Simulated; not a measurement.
# Magnetic state of SrCo2As2 from several starts

Does SrCo2As2 prefer parallel or opposed moments?

Method: PBEsol; plane-wave spin-polarised DFT, collinear, PAW, self-consistent single point; PAW set soft_1.

In doubt: warnings of the run leave room for a lower electronic state (step 3), so energies may not be the lowest and differences between runs may mislead.

## (1) Starting point

Symmetry: I4/mmm, No. 139, tetragonal system. Conventional cell: a = 3.982 Å, b = 3.982 Å, c = 11.449 Å, α = 90.00°, β = 90.00°, γ = 90.00°. Sr has 8 As at 3.29 Å and 8 Co at 3.49 Å nearest. Co has 4 As at 2.30 Å and 4 Co at 2.82 Å and 4 Sr at 3.49 Å nearest. As has 4 Co at 2.30 Å and 4 Sr at 3.29 Å nearest. Farther neighbours are not listed.

## (2) Start 1: ferro ++

The first start has every moment pointing the same way.

input.yaml

```yaml
crystal:
  lattice:
    - [-1.9907572976, 1.9907572976, 5.7243631815]
    - [1.9907572976, -1.9907572976, 5.7243631815]
    - [1.9907572976, 1.9907572976, -5.7243631815]
  atoms:
    - { symbol: Sr, position: [0.0, 0.0, 0.0] }
    - { symbol: Co, position: [0.75, 0.25, 0.5], spin: 2.0 }
    - { symbol: Co, position: [0.25, 0.75, 0.5], spin: 2.0 }
    - { symbol: As, position: [0.35135471, 0.35135471, 0.0] }
    - { symbol: As, position: [0.64864529, 0.64864529, 0.0] }
magnetization:
  spin_polarized: true
kpoints:
  mp_grid: { grid: [14, 14, 14] }
hamiltonian:
  xc: pbesol
  pseudopotentials: { kind: paw, paw: { folder: soft_1 }, xc_functional: pbe }
scf:
  occupations: { method: fermi_dirac, width: 0.1 }
  lower_state_search: "off"
checkpoint:
  write: ground.run
  compress: false
  write_wavefunctions: false
  write_every: 100000
```

Started as:

```bash
dft run input.yaml --threads 4 --pin off --max-ram 8192MiB --backend cpu --events-out ev --progress --plain --runs-dir out
```

Numbers of over 12 decimals in the logs are rounded to 6 here.

Log:

```text
basis.fft_grid_basis auto: the FFT boxes are laid along the combinations [[1, 0, 1], [0, 1, 1], [0, 0, 1]] of the cell's own vectors, 3.982, 3.982 and 6.379 Å long. The dense box has 27×27×45 points. Along the cell's own vectors, as sized, it would have 45×45×45, 2.78 times as many. Of the 16 symmetry operations that the crystal satisfies within crystal.symmetry.tolerance (time reversal apart; of a slab, those that k [...]
Engine: dft, aarch64-unknown-linux-gnu
Pseudopotentials: kind: paw
Pseudopotential: Sr, paw, valence charge 10, recommended cutoff 420 eV (normal), soft_1/Sr.paw
Pseudopotential: Co, paw, valence charge 17, recommended cutoff 420 eV (normal), soft_1/Co.paw
Pseudopotential: As, paw, valence charge 15, recommended cutoff 420 eV (normal), soft_1/As.paw
Functional definition: PBEsol
  exchange = pbesol_x
  correlation = pbesol_c
Crystal: 5 atoms, lattice volume = 90.745 Å³
Basis set: ecut = 420 eV, 1807 PW (Γ), FFT grids on a1+a3, a2+a3, a3
Bands: 47, of which v1, the nominal top of the filled ones, is band 37 counted from 1 (36 counted from 0)
Symmetry: 16 space group operations
Space group: I4/mmm (ITA 139), of the structure as read, at distance tolerance 4.5e-5 Å
Magnetic group: BNS 139.531 (UNI 1191), of the structure as read, at distance tolerance 4.5e-5 Å
k-points: 244 of 2744
Non-local potential: Sr, projectors of the file, l = 0: 3, l = 1: 2, l = 2: 2
Non-local potential: Co, projectors of the file, l = 0: 3, l = 1: 2, l = 2: 3, l = 3: 1
Non-local potential: As, projectors of the file, l = 0: 2, l = 1: 2, l = 2: 3, l = 3: 1
PAW form: soft (Blöchl's): semilocal exchange-correlation on the pseudo side does not see the compensation charge
PAW frozen core: Sr, regenerated for the run's functional, and the local potential with it (the file was generated under x = pbe(κ = 0.804, μ = 0.219515), c = pbe(β = 0.066725))
PAW frozen core: Co, regenerated for the run's functional, and the local potential with it (the file was generated under x = pbe(κ = 0.804, μ = 0.219515), c = pbe(β = 0.066725))
PAW frozen core: As, regenerated for the run's functional, and the local potential with it (the file was generated under x = pbe(κ = 0.804, μ = 0.219515), c = pbe(β = 0.066725))
PAW one-centre angular grid: Sr, 110 points (default); XC on 64 Gauss nodes
PAW one-centre angular grid: Co, 590 points (default); XC on 64 Gauss nodes
PAW one-centre angular grid: As, 590 points (default); XC on 64 Gauss nodes
Initial density: superposition of atomic densities (chi_scale 0.1, normalization cell, long waves kept (reshape's long-wave potential 0.01 eV rms))
Starting moments: Σ|m| = 4 μB on 2 of 5 sites
Initial wavefunctions: pseudopotential atomic-orbital guess
Functional: x = pbesol(κ = 0.804, μ = 0.123457), c = pbesol(β = 0.046)
iter 1 solved again at ethr=2.07e-3 eV; its pass at ethr=3.10e-3 eV (dr2=1.53e0 eV) is discarded
SCF iter   1: F=—  HF=-23307.267335 eV  |F-HF|=—  |Δ(HF+E_count)|=         —  Δρ=5.92e-2 (↑5.92e-2 ↓3.33e-2)  dr2=1.77e0  dr2_m=1.51e0  M=2.364 μB ∫|m|=2.621 μB  β_m=0.30  ethr=2.07e-3  ⟨swp⟩=1.1  Hψ=129977  notcnv=0
preconditioner: auto → Kerker (q_TF=auto, 2.637 Å⁻¹)  [metal: Δε(μ)=0.003 eV  Ē_g=9.633 eV  σ=0.100 eV  W_gap=0.01  n_scr=32 (ndim 8)  ℏωp=23.4 eV  f_vac=0.000  D(μ)=4.15/eV (n_scr^D=32)]
spin=Collinear: Kerker preconditioning applied to the charge; magnetization (m = ρ↑ − ρ↓) channel mixes plain (no charge-response kernel on spin).
SCF iter   2: F=—  HF=-23307.308324 eV  |F-HF|=—  |Δ(HF+E_count)|=   4.10e-2  Δρ=6.39e-2 (↑3.01e-2 ↓6.39e-2)  dr2=1.74e0  dr2_m=1.66e0  M=1.913 μB ∫|m|=2.159 μB  β_m=0.30  ethr=2.07e-3  ⟨swp⟩=2.5  Hψ=32786  notcnv=0
SCF iter   3: F=—  HF=-23307.376852 eV  |F-HF|=—  |Δ(HF+E_count)|=   6.85e-2  Δρ=3.99e-2 (↑3.27e-2 ↓3.99e-2)  dr2=5.31e-1  dr2_m=1.00e0  M=1.828 μB ∫|m|=2.078 μB  β_m=0.30  ethr=2.07e-3  ⟨swp⟩=2.0  Hψ=30151  notcnv=0  defer=781
SCF iter   4: F=—  HF=-23307.351848 eV  |F-HF|=—  |Δ(HF+E_count)|=   2.50e-2  Δρ=3.06e-2 (↑3.06e-2 ↓2.56e-2)  dr2=2.56e-2  dr2_m=6.50e-1  M=1.742 μB ∫|m|=1.968 μB  β_m=0.30  ethr=7.18e-4  ⟨swp⟩=3.1  Hψ=38332  notcnv=0  defer=786
SCF iter   5: F=—  HF=-23307.399058 eV  |F-HF|=—  |Δ(HF+E_count)|=   4.72e-2  Δρ=2.57e-2 (↑2.26e-2 ↓2.57e-2)  dr2=2.45e-2  dr2_m=4.83e-1  M=1.624 μB ∫|m|=1.839 μB  β_m=0.30  ethr=3.46e-5  ⟨swp⟩=2.0  Hψ=42314  notcnv=0  defer=787
SCF iter   6: F=—  HF=-23307.444879 eV  |F-HF|=—  |Δ(HF+E_count)|=   4.58e-2  Δρ=2.17e-2 (↑2.17e-2 ↓1.78e-2)  dr2=1.42e-2  dr2_m=3.24e-1  M=1.552 μB ∫|m|=1.763 μB  β_m=0.30  ethr=3.31e-5  ⟨swp⟩=2.0  Hψ=40759  notcnv=0  defer=789
SCF iter   7: F=—  HF=-23307.465757 eV  |F-HF|=—  |Δ(HF+E_count)|=   2.09e-2  Δρ=1.79e-2 (↑1.79e-2 ↓1.58e-2)  dr2=4.61e-3  dr2_m=2.35e-1  M=1.479 μB ∫|m|=1.678 μB  β_m=0.30  ethr=1.92e-5  ⟨swp⟩=2.5  Hψ=39476  notcnv=0  defer=765
SCF iter   8: F=—  HF=-23307.480261 eV  |F-HF|=—  |Δ(HF+E_count)|=   1.45e-2  Δρ=1.56e-2 (↑1.31e-2 ↓1.56e-2)  dr2=4.85e-3  dr2_m=1.71e-1  M=1.417 μB ∫|m|=1.601 μB  β_m=0.30  ethr=6.23e-6  ⟨swp⟩=2.0  Hψ=37081  notcnv=0  defer=763
SCF iter   9: F=—  HF=-23307.492005 eV  |F-HF|=—  |Δ(HF+E_count)|=   1.17e-2  Δρ=1.30e-2 (↑1.14e-2 ↓1.30e-2)  dr2=2.16e-3  dr2_m=1.24e-1  M=1.367 μB ∫|m|=1.540 μB  β_m=0.30  ethr=6.23e-6  ⟨swp⟩=2.0  Hψ=33895  notcnv=0  defer=763
[...]
spin-set hold released at iteration 10 (site moments contracting): the magnetisation degrees of freedom join the quasi-Newton model from the next iteration; the mixer history was flushed
SCF iter  11: F=—  HF=-23307.506365 eV  |F-HF|=—  |Δ(HF+E_count)|=   5.88e-3  Δρ=8.96e-3 (↑8.72e-3 ↓8.96e-3)  dr2=2.52e-4  dr2_m=6.50e-2  M=1.287 μB ∫|m|=1.442 μB  β_m=0.42  ethr=2.79e-6  ⟨swp⟩=1.5  Hψ=25282  notcnv=0  defer=765
SCF iter  12: F=—  HF=-23307.523380 eV  |F-HF|=—  |Δ(HF+E_count)|=   1.70e-2  Δρ=7.83e-3 (↑6.05e-4 ↓7.83e-3)  dr2=4.30e-2  dr2_m=1.34e-2  M=1.161 μB ∫|m|=1.277 μB  β_m=0.43  ethr=3.40e-7  ⟨swp⟩=3.0  Hψ=46096  notcnv=0  defer=765
SCF iter  13: F=—  HF=-23307.522097 eV  |F-HF|=—  |Δ(HF+E_count)|=   1.28e-3  Δρ=1.17e-3 (↑1.17e-3 ↓4.20e-4)  dr2=1.23e-3  dr2_m=2.69e-4  M=1.063 μB ∫|m|=1.160 μB  β_m=0.72  ethr=3.40e-7  ⟨swp⟩=3.3  Hψ=47810  notcnv=0  defer=768
SCF iter  14: F=—  HF=-23307.522489 eV  |F-HF|=—  |Δ(HF+E_count)|=   3.92e-4  Δρ=8.89e-4 (↑8.89e-4 ↓5.32e-4)  dr2=1.36e-3  dr2_m=6.57e-5  M=1.052 μB ∫|m|=1.142 μB  β_m=0.86  ethr=3.40e-7  ⟨swp⟩=2.0  Hψ=28433  notcnv=0  defer=772
SCF iter  15: F=—  HF=-23307.522493 eV  |F-HF|=—  |Δ(HF+E_count)|=   3.78e-6  Δρ=1.63e-4 (↑4.92e-5 ↓1.63e-4)  dr2=2.26e-5  dr2_m=4.97e-6  M=1.041 μB ∫|m|=1.127 μB  β_m=0.93  ethr=3.40e-7  ⟨swp⟩=2.0  Hψ=28595  notcnv=0  defer=772
SCF iter  16: F=—  HF=-23307.522504 eV  |F-HF|=—  |Δ(HF+E_count)|=   1.18e-5  Δρ=1.60e-4 (↑1.09e-4 ↓1.60e-4)  dr2=5.10e-5  dr2_m=8.30e-7  M=1.039 μB ∫|m|=1.124 μB  β_m=0.93  ethr=3.06e-8  ⟨swp⟩=2.1  Hψ=32291  notcnv=0  defer=777
SCF iter  17: F=—  HF=-23307.522500 eV  |F-HF|=—  |Δ(HF+E_count)|=   4.32e-6  Δρ=1.25e-5 (↑1.25e-5 ↓8.78e-6)  dr2=3.43e-7  dr2_m=4.58e-9  M=1.037 μB ∫|m|=1.122 μB  β_m=0.75  ethr=3.06e-8  ⟨swp⟩=2.7  Hψ=38275  notcnv=0  defer=777
SCF iter  18: F=—  HF=-23307.522500 eV  |F-HF|=—  |Δ(HF+E_count)|=   3.27e-7  Δρ=1.65e-5 (↑1.01e-5 ↓1.65e-5)  dr2=6.04e-7  dr2_m=1.04e-8  M=1.037 μB ∫|m|=1.122 μB  β_m=0.88  ethr=4.64e-10  ⟨swp⟩=2.0  Hψ=39906  notcnv=0  defer=777
SCF iter  19: F=—  HF=-23307.522500 eV  |F-HF|=—  |Δ(HF+E_count)|=   5.92e-9  Δρ=8.34e-6 (↑6.24e-6 ↓8.34e-6)  dr2=1.98e-7  dr2_m=1.12e-9  M=1.037 μB ∫|m|=1.122 μB  β_m=0.80  ethr=4.64e-10  ⟨swp⟩=1.3  Hψ=22258  notcnv=0  defer=777
SCF iter  20: F=-23307.522500 eV  HF=-23307.522500 eV  |F-HF|=1.31e-8  |Δ(HF+E_count)|=   1.72e-8  Δρ=2.45e-6 (↑1.37e-6 ↓2.45e-6)  dr2=1.76e-8  dr2_m=4.10e-10  M=1.037 μB ∫|m|=1.122 μB  ethr=1.35e-10  ⟨swp⟩=2.1  Hψ=43074  notcnv=0
SCF 1 converged in 20 iterations: F = -23307.522500 eV  dr2 = 1.76e-8
  greatest PAW one-centre occupation: 1.001 electrons in one spin orbital (limit 2), on the Co atom at site 2 (counted from 0), in its partial waves of l = 1
SCF converged after 20 iterations
Magnetization: 1.0374 μB (37.5187 up, 36.4813 down)
Absolute magnetization: 1.1230 μB (∫|ρ↑−ρ↓|, with the PAW one-centre terms)
Spin contamination: 0.0377 ħ² per cell (⟨S²⟩ above its minimum at these occupations)
Per-site moments (μB) at R_I (Å): [(0.00957624, 1.357015), (0.503385, 0.950506), (0.503385, 0.950506), (0.00132677, 0.950506), (0.00132677, 0.950506)]
Free energy (F): -23307.522500 eV
Harris-Foulkes:  -23307.522500 eV  (|F-HF|=1.31e-8)
Internal energy: -23307.407713 eV  (E = F + TS)
E sigma→0 (E₀):  -23307.465106 eV
Entropy (-TS):   -0.114787 eV (-22.957 meV/atom)
Fermi energy:    12.617535 eV
--- Per-component energies (eV) ---
  E_band       = -1142.208391
  E_kinetic    = 1022.061712
  E_local      = -13248.134385  (includes V_loc(G=0)·N_el)
  E_nonlocal   = 334.124525
  E_hartree    = 6345.869553
  E_xc         = -499.206307
  E_vxc        = -542.624869  (∫ρ·V_xc dr)
  E_paw        = -9672.162908  (= ΣΔE_a)
  E_vpaw       = -1399.388587  (= ΣTr[D̂ρ^β])
  E_aug_tail   = -0.000066  (compensation charges beyond the density's cutoff)
  E_ewald      = -7592.403884
  E_core_change = 2.444048  (= ΣΔE_core)
  E_smearing   = -0.114787  (= −TS)
  E_closure    = -0.000000  (closes the sum)
  Σ components = -23307.522500   (vs F -23307.522500, Δ=0.00e0)
```

Elapsed: 47 s, on 4 threads of Arm Neoverse V2, shared host; peak memory 1.4 GiB.

Site moment by atom:

```
atom  site moment (μB)
 Sr1             0.010
 Co2             0.503
 Co3             0.503
 As4             0.001
 As5             0.001
```

The run ends ferromagnetic, with moments up to 0.503 μB.

## (3) Run 2 (antiferro +−)

Opposed moments come next; the k mesh has the same density, so that energies compare.

input.yaml, as its differences from that of step 2:

```diff
@@ -8,3 +8,3 @@
     - { symbol: Co, position: [0.75, 0.25, 0.5], spin: 2.0 }
-    - { symbol: Co, position: [0.25, 0.75, 0.5], spin: 2.0 }
+    - { symbol: Co, position: [0.25, 0.75, 0.5], spin: -2.0 }
     - { symbol: As, position: [0.35135471, 0.35135471, 0.0] }
```

Log:

```text
[...]
Crystal: 5 atoms, lattice volume = 90.745 Å³
Basis set: ecut = 420 eV, 1807 PW (Γ), FFT grids on a1+a3, a2+a3, a3
Bands: 47, of which v1, the nominal top of the filled ones, is band 37 counted from 1 (36 counted from 0)
Symmetry: 8 space group operations
[...]
k-points: 244 of 2744 (time reversal used)
[...]
Starting moments: Σ|m| = 4 μB on 2 of 5 sites
Starting magnetic order: antiferromagnet; an inversion exchanges its spin sublattices: spin-degenerate at every k-point
[...]
SCF iter  28: F=-23307.495950 eV  HF=-23307.495950 eV  |F-HF|=1.28e-9  |Δ(HF+E_count)|=  4.66e-10  Δρ=6.85e-7 (↑5.96e-7 ↓6.85e-7)  dr2=1.33e-9  dr2_m=6.81e-12  M=0.000 μB ∫|m|=0.000 μB  ethr=1.88e-11  ⟨swp⟩=1.0  Hψ=47213  notcnv=0
WARN: the starting moments were not kept: the SCF closed with an absolute magnetisation of 3.2e-6 μB, where they sum to 4 μB in size (2 sites). That is at most 0.1 of that sum. Measured as dr2_m measures the in/out step, that magnetisation stands 7.3e-12 eV from none, at or under the dr2_threshold of 1.0e-7 eV: it is no larger than a step whose dr2_m would equal this threshold. The system may hold no moment; this SCF [...]
The SCF converged. Along the directions that its mixing steps explored, a Ritz value of the dielectric operator 1 − χ₀K read negative at each of the last 4 readings (its real part and the size of its imaginary part sum to between -0.33 and -0.33).
SCF 1 converged in 28 iterations: F = -23307.495950 eV  dr2 = 1.33e-9
[...]
No search for a lower state was made along the close's negative reading: the deck asks for none (scf.lower_state_search: off) (following: asked_to_warn; scf.lower_state_search in the input reference).
SCF converged after 28 iterations
Magnetization: 0.0000 μB (37.0000 up, 37.0000 down)
Absolute magnetization: 0.0000 μB (∫|ρ↑−ρ↓|, with the PAW one-centre terms)
[...]
Per-site moments (μB) at R_I (Å): [(-3.156072897535781e-8, 1.357015), (7.695807717650192e-7, 0.950506), (1.347125192536598e-6, 0.950506), (8.881326826597587e-8, 0.950506), (8.881326814243302e-8, 0.950506)]
Free energy (F): -23307.495950 eV
[...]
Internal energy: -23307.326235 eV  (E = F + TS)
E sigma→0 (E₀):  -23307.411092 eV
Entropy (-TS):   -0.169715 eV (-33.943 meV/atom)
Fermi energy:    12.636984 eV
[...]
```

The job ended after 1.9 min (4 threads; peak memory 1.4 GiB; 7.6 min of CPU time).

The site moment vanishes on all atoms.

The run ends non-magnetic by the rule used here (no moment over 0.15 μB; the largest is 0.000), 5.31 meV an atom above the first run in free energy.

## (4) Start 3: antiferro q=(1/2,1/2,1/2) +−+−

Wavevectors q are in fractions of the reciprocal vectors of the first cell as typed.

This order needs a doubled cell of 10 atoms.

input.yaml, the sections that differ from step 3:

```yaml
crystal:
  lattice:
    - [-3.9815145952, 3.9815145952, 11.448726363]
    - [0.0, 0.0, 11.448726363]
    - [0.0, 3.9815145952, 0.0]
  atoms:
    - { symbol: Sr, position: [0.0, 0.0, 0.0] }
    - { symbol: Sr, position: [0.5, 0.0, 0.0] }
    - { symbol: Co, position: [0.0, 0.25, 0.5], spin: 2.0 }
    - { symbol: Co, position: [0.5, 0.25, 0.5], spin: -2.0 }
    - { symbol: Co, position: [0.5, 0.75, 0.5], spin: 2.0 }
    - { symbol: Co, position: [0.0, 0.75, 0.5], spin: -2.0 }
    - { symbol: As, position: [0.0, 0.35135471, 0.0] }
    - { symbol: As, position: [0.5, 0.35135471, 0.0] }
    - { symbol: As, position: [0.0, 0.64864529, 0.0] }
    - { symbol: As, position: [0.5, 0.64864529, 0.0] }
kpoints:
  mp_grid: { grid: [7, 14, 14] }
# magnetization, hamiltonian, scf, checkpoint: as in step 3
```

Log:

```text
[...]
Crystal: 10 atoms, lattice volume = 181.490 Å³
Basis set: ecut = 420 eV, 3591 PW (Γ)
Bands: 94, of which v1, the nominal top of the filled ones, is band 74 counted from 1 (73 counted from 0)
Symmetry: 16 space group operations
[...]
k-points: 144 of 1372
[...]
Starting moments: Σ|m| = 8 μB on 4 of 10 sites
[...]
Free energy (F): -46615.040137 eV
[...]
Internal energy: -46614.805760 eV  (E = F + TS)
E sigma→0 (E₀):  -46614.922948 eV
Entropy (-TS):   -0.234377 eV (-23.438 meV/atom)
Fermi energy:    12.617650 eV
[...]
[key lines of the parts left out:]
SCF converged after 20 iterations
Magnetization: 0.0000 μB (74.0000 up, 74.0000 down)
```

It took 68 s on 4 threads; peak memory 2.7 GiB; 4.5 min of CPU time.

Site moment by atom:

```
atom  site moment (μB)
 Sr1             0.000
 Sr2             0.000
 Co3             0.480
 Co4            -0.480
 Co5             0.480
 Co6            -0.480
 As7             0.001
 As8            -0.001
 As9            -0.001
As10             0.001
```

The run ends antiferromagnetic, with moments up to 0.480 μB, 0.486 meV an atom above the first run in free energy.

(Part 1 of 2 ends here.)

[Logs and program files are shortened in this print: banners, set-up blocks, solver, clock and traceback lines can be left out without a mark of their own.]

[Logs are printed without paths, hosts, clocks, repeated set-up lines and the standing remarks that a program may print on its own settings, such as how far it seeks lower states.]

[Hosts, paths, dates, database ids (printed as entryN), source tags and the programs' standing remarks are cut or masked in the printed files.]

[Where a cell is said to come from a database of computed structures, the database is the Materials Project.]
